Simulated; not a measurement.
# C₁₁, C₁₂ and the critical thickness of a (001) layer of zinc-blende boron arsenide from biaxial strain

Boron arsenide conducts heat exceptionally well, which makes it attractive as a layer on or under other semiconductors. Anyone growing such a layer needs its stress at a given misfit and the thickness at which misfit dislocations begin to pay. Both follow from C₁₁ and C₁₂, which a computed series of strained (001) layers supplies. The first value found below for the stress in the layer is wrong; a check exposes the error, and it is corrected there.

## Two equations from a layer with a free surface

In cube axes Hooke's law has three constants, C₁₁, C₁₂ and C₄₄. A (001) layer strained equally along [100] and [010] has no shear in these axes, so C₄₄ drops out. With in-plane strain ε∥ and normal strain ε⊥,

σ⊥ = 2C₁₂ε∥ + C₁₁ε⊥

σ∥ = (C₁₁ + C₁₂)ε∥ + C₁₂ε⊥

The surface is free, so σ⊥ = 0. This fixes the ratio D₀₀₁ = −ε⊥/ε∥ and the biaxial modulus M₀₀₁ = σ∥/ε∥:

D₀₀₁ = 2C₁₂/C₁₁

M₀₀₁ = C₁₁ + C₁₂ − 2C₁₂²/C₁₁ = C₁₁(1 + D₀₀₁/2 − D₀₀₁²/2)

The law is linear, while a real crystal adds terms in ε². A slope through the origin, Σεσ/Σε², taken over strains of equal size and both signs, cancels them.

| quantity | symbol | value | unit | origin |
| --- | --- | --- | --- | --- |
| cubic lattice constant, relaxed with LDA | a_0 | 4.7317 | Å | computed [1] |
| misfit to the substrate | f | 1 | % | chosen condition |

[1] Computed: unnamed code, plane waves and PAW, LDA.

The strained cells were computed in the local density approximation (LDA). Starting structures of one or more of the runs came from the Crystallography Open Database.

Series under biaxial strain in the (001) plane: imposed strain ε, free strain ε′ (along the normal) and mean in-plane stress σ (tension positive), both from their values at ε = 0 (computed: unnamed code, plane waves and PAW, LDA, atoms relaxed at each strain):

| ε (%) | ε′ (%) | σ (GPa) | ε² | ε·ε′ | ε·σ |
| --- | --- | --- | --- | --- | --- |
| −1.0 | 0.525 | −3.382 | 1.00 | −0.525 | 3.382 |
| 1.0 | −0.518 | 3.144 | 1.00 | −0.518 | 3.144 |
| sum |  |  | 2.00 | −1.043 | 6.526 |

The strains are in per cent, hence the factor 100 in the modulus:

D₀₀₁ = −Σεε′/Σε² = 1.043/2.00 = 0.5215

M₀₀₁ = 100 × 6.526/2.00 = 326.3 GPa

C₁₁ = 326.3/(1 + 0.5215/2 − 0.5215²/2) = 290.1 GPa

C₁₂ = 0.5215 × 290.1/2 = 75.64 GPa

The two constants do not share the errors of D₀₀₁ equally. At fixed M₀₀₁,

∂ln C₁₁/∂ln D₀₀₁ = D₀₀₁(D₀₀₁ − ½)/(1 + D₀₀₁/2 − D₀₀₁²/2) = 0.010

C₁₁ hardly notices D₀₀₁, because the bracket has its maximum at D₀₀₁ = ½. C₁₂ takes the error in full.

## Uniaxial stress and pressure

For stress along [001] with free sides, setting the two transverse stresses to zero gives

ν = C₁₂/(C₁₁ + C₁₂) = 75.64/(290.1 + 75.64) = 0.207

With C₁₁ + 2C₁₂ = 290.1 + 2 × 75.64 = 441.4 GPa, Young's modulus is

E₀₀₁ = (C₁₁ − C₁₂)(C₁₁ + 2C₁₂)/(C₁₁ + C₁₂)

E₀₀₁ = (290.1 − 75.64) × 441.4/(290.1 + 75.64) = 258.8 GPa

A separate series imposes this loading directly. Its slopes through the origin give E₀₀₁ and ν without the two constants.

Series under uniaxial stress along [001]: imposed strain ε, free strain ε′ (across the axis) and axial stress σ (tension positive), both from their values at ε = 0 (computed: unnamed code, plane waves and PAW, LDA, atoms relaxed at each strain):

| ε (%) | ε′ (%) | σ (GPa) | ε² | ε·ε′ | ε·σ |
| --- | --- | --- | --- | --- | --- |
| −1.0 | 0.215 | −2.570 | 1.00 | −0.215 | 2.570 |
| 1.0 | −0.197 | 2.597 | 1.00 | −0.197 | 2.597 |
| sum |  |  | 2.00 | −0.412 | 5.167 |

Equal strain along all three axes gives the bulk modulus:

B = (C₁₁ + 2C₁₂)/3 = 441.4/3 = 147.1 GPa

The direct value is −ΔP/Δ ln V between two volumes either side of rest.

Volume series: pressure either side of rest (computed: unnamed code, plane waves and PAW, LDA, atoms relaxed at each volume):

| V/V₀ | P (GPa) |
| --- | --- |
| 0.980 | 3.106 |
| 1.020 | −2.789 |

## Stress in the mismatched layer

Let the substrate impose a strain of size f = 1 % on the layer. The strain lies along cube axes, and C₁₁ ties stress to strain along a cube axis:

σ = C₁₁f = 290.1 × 0.01 = 2.90 GPa

The biaxial series contains this very layer, so the value can be checked. At 1 % the computed stress is 3.144 GPa in tension and 3.382 GPa in compression. The value just found lies below both, so the curvature of the stress–strain line, which raises one and lowers the other, cannot be the reason.

The fault is the choice of modulus. C₁₁ is the stress per unit strain along one axis when the other two are held at zero strain. The layer is strained along two axes and relaxes along the third. The second in-plane strain adds C₁₂ to the modulus, and the relaxation takes away 2C₁₂²/C₁₁, which is only about half as much. The correct modulus is M₀₀₁, larger than C₁₁ by 36.2 GPa:

σ = M₀₀₁f = 326.3 × 0.01 = 3.26 GPa

This is the mean of the two computed stresses. It must be, since M₀₀₁ was fitted to them: the agreement shows that the right modulus is now in use, but it is no independent test of its value.

## When dislocations pay

Matthews and Blakeslee consider a dislocation that threads the layer and can glide sideways, leaving a misfit segment at the interface. The misfit stress drives it; the line tension of the new segment holds it back. For an isotropic medium with shear modulus G the balance is

2G(1 + ν)/(1 − ν) · f b h cos λ = G b²(1 − ν cos²α)[ln(h/b) + 1]/(4π(1 − ν))

Here α is the angle between the Burgers vector and the dislocation line, and λ that between the Burgers vector and the in-plane direction normal to the line. Both are 60° for the usual dislocation of this lattice. G cancels, and

h = A[ln(h/b) + 1], A = b(1 − ν/4)/(4πf(1 + ν))

The Burgers vector is a/2⟨110⟩:

b = a₀/√2 = 4.7317/√2 = 3.346 Å

A = 3.346 × (1 − 0.207/4)/(4π × 0.01 × (1 + 0.207)) = 20.92 Å

The unknown h stands on both sides. Starting from h = 5A, the right-hand side is evaluated and its value put back as the new h until it settles. A second root, smaller than b, has no physical meaning.

Iteration h → A[ln(h/b) + 1], from h = 5A (arithmetic):

| step | h (Å) |
| --- | --- |
| 0 | 104.6 |
| 1 | 92.93 |
| 2 | 90.46 |
| 3 | 89.90 |
| 5 | 89.73 |

The critical thickness is h_c = 8.97 nm. The earlier slip would not have changed it, since the balance uses ν and not the separate value of σ.

## How far the numbers hold

| quantity | model | reference value | unit | model less reference |
| --- | --- | --- | --- | --- |
| Young's modulus along [001] | 258.8 | 258.3 (a) | GPa | +0.50 (+0.2 %) |
| Poisson's ratio | 0.207 | 0.206 (a) | – | +0.0010 (+0.5 %) |
| bulk modulus, against −ΔP/Δ ln V of the two volumes | 147.1 | 147.3 (b) | GPa | −0.20 (−0.1 %) |
| C₁₂, against measurement | 75.64 | 79.5 (c) | GPa | −3.9 (−4.9 %) |
| lattice constant of the unstrained cell, against measurement (context: the zero of strain) | 4.7317 | 4.7766 (d) | Å | −0.045 (−0.9 %) |

(a) Full calculation: unnamed code, plane waves and PAW, LDA, atoms relaxed at each strain, slopes through the origin as in the table.

(b) Full calculation: unnamed code, plane waves and PAW, LDA, atoms relaxed at each volume.

(c) Measured: "Basic Physical Properties of Cubic Boron Arsenide" (2019, arXiv:1911.11281); from C11 and literature bulk modulus; single crystal; not measured independently; derived from C11 and the literature bulk modulus of 148 GPa; not quite like for like: effective parameter.

(d) Measured: "Thermal expansion coefficients of high thermal conducting BAs and BP materials" (2019, arXiv:1906.04101); 300 K; single-crystal XRD (Mo K-alpha); CVT-grown single crystal; stated uncertainty 0.029 %.

The values for uniaxial stress and pressure agree with the direct calculations within the numerical scatter: a residual stress of about 0.01 GPa on the free faces is already some 0.3 % of the stresses used. Being at the same level of theory, these tests confirm the tensor algebra and the relaxations, not the LDA.

The measured C₁₂ is a weaker reference than it looks. It was derived from a measured C₁₁ and a literature bulk modulus of 148 GPa, through C₁₂ = (3B − C₁₁)/2. An error in B therefore enters one and a half times. A doubt of 2 % in B, about 3 GPa, would move C₁₂ by 4 to 5 GPa, as much as the whole difference. The comparison shows no definite fault in the computed C₁₂.

The computed lattice constant is 0.9 % below the measured one. Through b this changes h_c by only about 1 %. It would be ruinous in the misfit itself: a computed lattice constant set against a measured substrate would give an error nearly as large as the 1 % assumed here. Both lattice constants must come from the same kind of source.

The critical thickness has no test here. Its main simplification is that one G serves for both stress and line tension. In a cubic crystal the stress in a (001) layer depends on C₁₁ and C₁₂ alone, while the line tension also involves C₄₄, so the cancellation is only approximate.

## Range of validity

The linear law suits strains up to about 1 %, where tension and compression already depart from the mean stress by some 4 % each way. Beyond that, third-order elastic constants are needed. Since A varies as 1/f, it shrinks to b near a misfit of 6 %; well before this the critical thickness is only two or three lattice constants, and atomistic energies must replace continuum elasticity.

The constants are for a static lattice. At room temperature, vibrations and expansion soften them by a per cent or a few; at growth temperature the misfit must also include the difference in thermal expansion. The thickness formula assumes a single layer on a thick substrate of equal stiffness, with dislocations free to glide. In layers grown cold, the formation and motion of dislocations set the limit instead, and the layer can stay coherent well beyond h_c.

Wall times in the study that this comes from, which may hold more runs than are used here (LDA, BAs, 2 atoms, cutoff 420 eV), on shared hosts:

| run | k-mesh | hardware | runs | wall time |
| --- | --- | --- | --- | --- |
| cell relaxation | 10×10×10 | 4 threads of Intel Xeon at 2.50GHz (Skylake/Cascade Lake) | 1 | 11 s |
| cell relaxation | 12×12×12 | 4 threads of Intel Xeon at 2.50GHz (Skylake/Cascade Lake) | 17 | 10 to 32 s each |
| DFPT phonons | 12×12×12 | 4 threads of Intel Xeon at 2.50GHz (Skylake/Cascade Lake) | 17 | 62 s to 4 min each |
| cell relaxation | 10×10×10 | 4 threads of Arm Neoverse V2 | 1 | 2.3 s |
| cell relaxation | 12×12×12 | 4 threads of Arm Neoverse V2 | 17 | 2.1 to 11 s each |
| DFPT phonons | 12×12×12 | 4 threads of Arm Neoverse V2 | 17 | 15 to 62 s each |
| cell relaxation | 10×10×10 | 4 threads of Intel Xeon Platinum 8581C at 2.30GHz (Emerald Rapids) | 1 | 1.9 s |
| cell relaxation | 12×12×12 | 4 threads of Intel Xeon Platinum 8581C at 2.30GHz (Emerald Rapids) | 1 | 1.6 s |
| DFPT phonons and Raman tensors | 12×12×12 | 4 threads of Intel Xeon Platinum 8581C at 2.30GHz (Emerald Rapids) | 1 | 41 s |
| SCF | 12×12×12 | 4 threads of Intel Xeon Platinum 8581C at 2.30GHz (Emerald Rapids) | 9 | 0.5 to 0.83 s each |
| DFPT phonons | 12×12×12 | 4 threads of Intel Xeon Platinum 8581C at 2.30GHz (Emerald Rapids) | 9 | 12 to 14 s each |
